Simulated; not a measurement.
# BaMn2Bi2: which magnetic order is lowest

A self-consistent run ends on one state, which hangs on the start. Several orders of BaMn2Bi2 are therefore started and their energies compared.

Calculated with an electronic-structure code; LDA; plane-wave spin-polarised DFT, collinear, default PAW files, self-consistent single point.

This is a report of a sequence of runs, with most program output left out.

**1. Set-up**

The structure is tetragonal, space group I4/mmm (No. 139). The conventional cell has a = 4.493 Å, b = 4.493 Å, c = 14.556 Å, α = 90.00°, β = 90.00°, γ = 90.00°. Ba has 8 Bi at 3.72 Å nearest. Nearest to Mn lie 4 Bi at 2.82 Å. Nearest to Bi lie 4 Mn at 2.82 Å and 4 Ba at 3.72 Å. Farther neighbours are not listed.

**2. Order 1, typed as ferro ++**

The first start has every moment pointing the same way.

input.yaml

```yaml
crystal:
  lattice:
    - [-2.2462852742, 2.2462852742, 7.2781801451]
    - [2.2462852742, -2.2462852742, 7.2781801451]
    - [2.2462852742, 2.2462852742, -7.2781801451]
  atoms:
    - { symbol: Ba, position: [0.0, 0.0, 0.0] }
    - { symbol: Mn, position: [0.25, 0.75, 0.5], spin: 3.5 }
    - { symbol: Mn, position: [0.75, 0.25, 0.5], spin: 3.5 }
    - { symbol: Bi, position: [0.366788, 0.366788, 0.0] }
    - { symbol: Bi, position: [0.633212, 0.633212, 0.0] }
magnetization:
  spin_polarized: true
kpoints:
  mp_grid: { grid: [12, 12, 12] }
hamiltonian:
  xc: lda
scf:
  occupations: { method: fermi_dirac, width: 0.1 }
  lower_state_search: "off"
checkpoint:
  write: ground.run
  compress: false
  write_wavefunctions: false
  write_every: 100000
```

On the command line:

```bash
$ dft run input.yaml --threads 4 --pin off --max-ram 8192MiB --backend cpu --events-out ev --progress --plain --runs-dir out
```

The job ended after 56 s (4 threads of Arm Neoverse V1, shared host; peak memory 1.6 GiB; 3.5 min of CPU time).

Site moment by atom:

| atom | site moment (μB) |
| --- | --- |
| Ba1 | 0.04 |
| Mn2 | 3.75 |
| Mn3 | 3.75 |
| Bi4 | -0.04 |
| Bi5 | -0.04 |

The run ends ferromagnetic, with moments up to 3.75 μB.

**3. Start 2: antiferro +−**

Opposed moments come next; the k mesh has the same density, so that energies compare.

input.yaml: that of step 2 with these lines changed.

```diff
@@ -8,3 +8,3 @@
     - { symbol: Mn, position: [0.25, 0.75, 0.5], spin: 3.5 }
-    - { symbol: Mn, position: [0.75, 0.25, 0.5], spin: 3.5 }
+    - { symbol: Mn, position: [0.75, 0.25, 0.5], spin: -3.5 }
     - { symbol: Bi, position: [0.366788, 0.366788, 0.0] }
```

It took 93 s on 4 threads; peak memory 1.7 GiB; 6.1 min of CPU time.

Site moment by atom:

```
atom  site moment (μB)
 Ba1              0.00
 Mn2              3.78
 Mn3             -3.78
 Bi4              0.00
 Bi5              0.00
```

The run ends antiferromagnetic, with moments up to 3.78 μB, 91.6 meV an atom below the first run in free energy.

**4. Order 3, typed as antiferro q=(0,0,1/2) +−+−**

Wavevectors q are in fractions of the reciprocal vectors of the first cell as typed.

The cell is doubled to 10 atoms to hold this order.

input.yaml, the sections that differ from step 3:

```yaml
crystal:
  lattice:
    - [-2.2462852742, 2.2462852742, 7.2781801451]
    - [2.2462852742, -2.2462852742, 7.2781801451]
    - [4.4925705484, 4.4925705484, -14.5563602902]
  atoms:
    - { symbol: Ba, position: [0.0, 0.0, 0.0] }
    - { symbol: Ba, position: [0.0, 0.0, 0.5] }
    - { symbol: Mn, position: [0.25, 0.75, 0.25], spin: 3.5 }
    - { symbol: Mn, position: [0.25, 0.75, 0.75], spin: -3.5 }
    - { symbol: Mn, position: [0.75, 0.25, 0.25], spin: 3.5 }
    - { symbol: Mn, position: [0.75, 0.25, 0.75], spin: -3.5 }
    - { symbol: Bi, position: [0.366788, 0.366788, 0.0] }
    - { symbol: Bi, position: [0.366788, 0.366788, 0.5] }
    - { symbol: Bi, position: [0.633212, 0.633212, 0.0] }
    - { symbol: Bi, position: [0.633212, 0.633212, 0.5] }
kpoints:
  mp_grid: { grid: [12, 12, 6] }
# magnetization, hamiltonian, scf, checkpoint: as in step 3
```

The job ended after 2.6 min (4 threads; peak memory 4.3 GiB; 10 min of CPU time).

Site moment by atom:

```csv
atom,site moment (μB)
Ba1,0.00
Ba2,0.00
Mn3,3.78
Mn4,-3.78
Mn5,3.78
Mn6,-3.78
Bi7,0.00
Bi8,0.00
Bi9,0.00
Bi10,0.00
```

The run ends antiferromagnetic, with moments up to 3.78 μB, 52.4 meV an atom below the first run in free energy.

**5. Start 4: antiferro q=(0,1/2,0) +−+−**

A self-consistent run from these starting moments shows which magnetic state they lead to.

This order needs a doubled cell of 10 atoms.

This run holds the same structure in another cell (b 7.941 → 15.883 Å, c 15.883 → 7.941 Å).

input.yaml, the sections that differ from step 4:

```yaml
crystal:
  lattice:
    - [-2.2462852742, 2.2462852742, 7.2781801451]
    - [4.4925705484, -4.4925705484, 14.5563602902]
    - [2.2462852742, 2.2462852742, -7.2781801451]
  atoms:
    - { symbol: Ba, position: [0.0, 0.0, 0.0] }
    - { symbol: Ba, position: [0.0, 0.5, 0.0] }
    - { symbol: Mn, position: [0.25, 0.375, 0.5], spin: 3.5 }
    - { symbol: Mn, position: [0.25, 0.875, 0.5], spin: -3.5 }
    - { symbol: Mn, position: [0.75, 0.125, 0.5], spin: 3.5 }
    - { symbol: Mn, position: [0.75, 0.625, 0.5], spin: -3.5 }
    - { symbol: Bi, position: [0.366788, 0.183394, 0.0] }
    - { symbol: Bi, position: [0.366788, 0.683394, 0.0] }
    - { symbol: Bi, position: [0.633212, 0.316606, 0.0] }
    - { symbol: Bi, position: [0.633212, 0.816606, 0.0] }
kpoints:
  mp_grid: { grid: [12, 6, 12] }
# magnetization, hamiltonian, scf, checkpoint: as in step 4
```

Run time: 2.6 min. Hardware: 4 threads; peak memory 6.1 GiB.

The run ends antiferromagnetic, with moments up to 3.76 μB, 46.5 meV an atom below the first run in free energy.

**6. Ranking**

Lowest of the starts tried; no proof of the ground state. Ranking, by row:

```
               typed order        final state  order kept  energy over the lowest (meV an atom)  energy (meV a magnetic atom)  largest moment (μB)  net moment (μB a cell)  atoms
              antiferro +-  antiferromagnetic         yes                                     0                             0                3.783                       0      5
antiferro q=(0,0,1/2) +-+-  antiferromagnetic         yes                                 39.26                         98.16                3.779                       0     10
antiferro q=(0,1/2,0) +-+-  antiferromagnetic         yes                                 45.13                         112.8                3.759                       0     10
                  ferro ++      ferromagnetic         yes                                 91.64                         229.1                3.752                   7.932      5
```

**7. Results**

```json
{
 "lowest state found": "antiferromagnetic (typed antiferro +−)",
 "largest site moment in that state": "3.78 μB",
 "net moment a cell in that state": "0 μB",
 "next state": "antiferromagnetic, 98.2 meV a magnetic atom higher"
}
```

Of the runs that finished, the antiferromagnetic state from the start «antiferro +−» lies lowest, with moments up to 3.78 μB, 98 meV a magnetic atom below the next, another antiferromagnetic state. The moments on Mn change by no more than 1 % between the orders, so they keep their size.

**Limits.** Only free energies at a smearing of 0.1 eV are compared; with states at the Fermi level the differences shift at zero width. Only 4 distinct collinear end states were compared; further patterns, canted and longer-period orders are not in the ranking. The cell is a computed entry of a database, at its computed volume; whether it is the phase that this substance takes at low temperature was not checked, so the results belong to this structure alone. The program's own search for lower states was off in the run that this rests on.

[Logs and program files are shortened in this print: banners, set-up blocks, solver, clock and traceback lines can be left out without a mark of their own.]

[Logs are printed without paths, hosts, clocks, repeated set-up lines and the standing remarks that a program may print on its own settings, such as how far it seeks lower states.]

[Hosts, paths, dates, database ids (printed as entryN), source tags and the programs' standing remarks are cut or masked in the printed files.]

[Where a cell is said to come from a database of computed structures, the database is the Materials Project.]
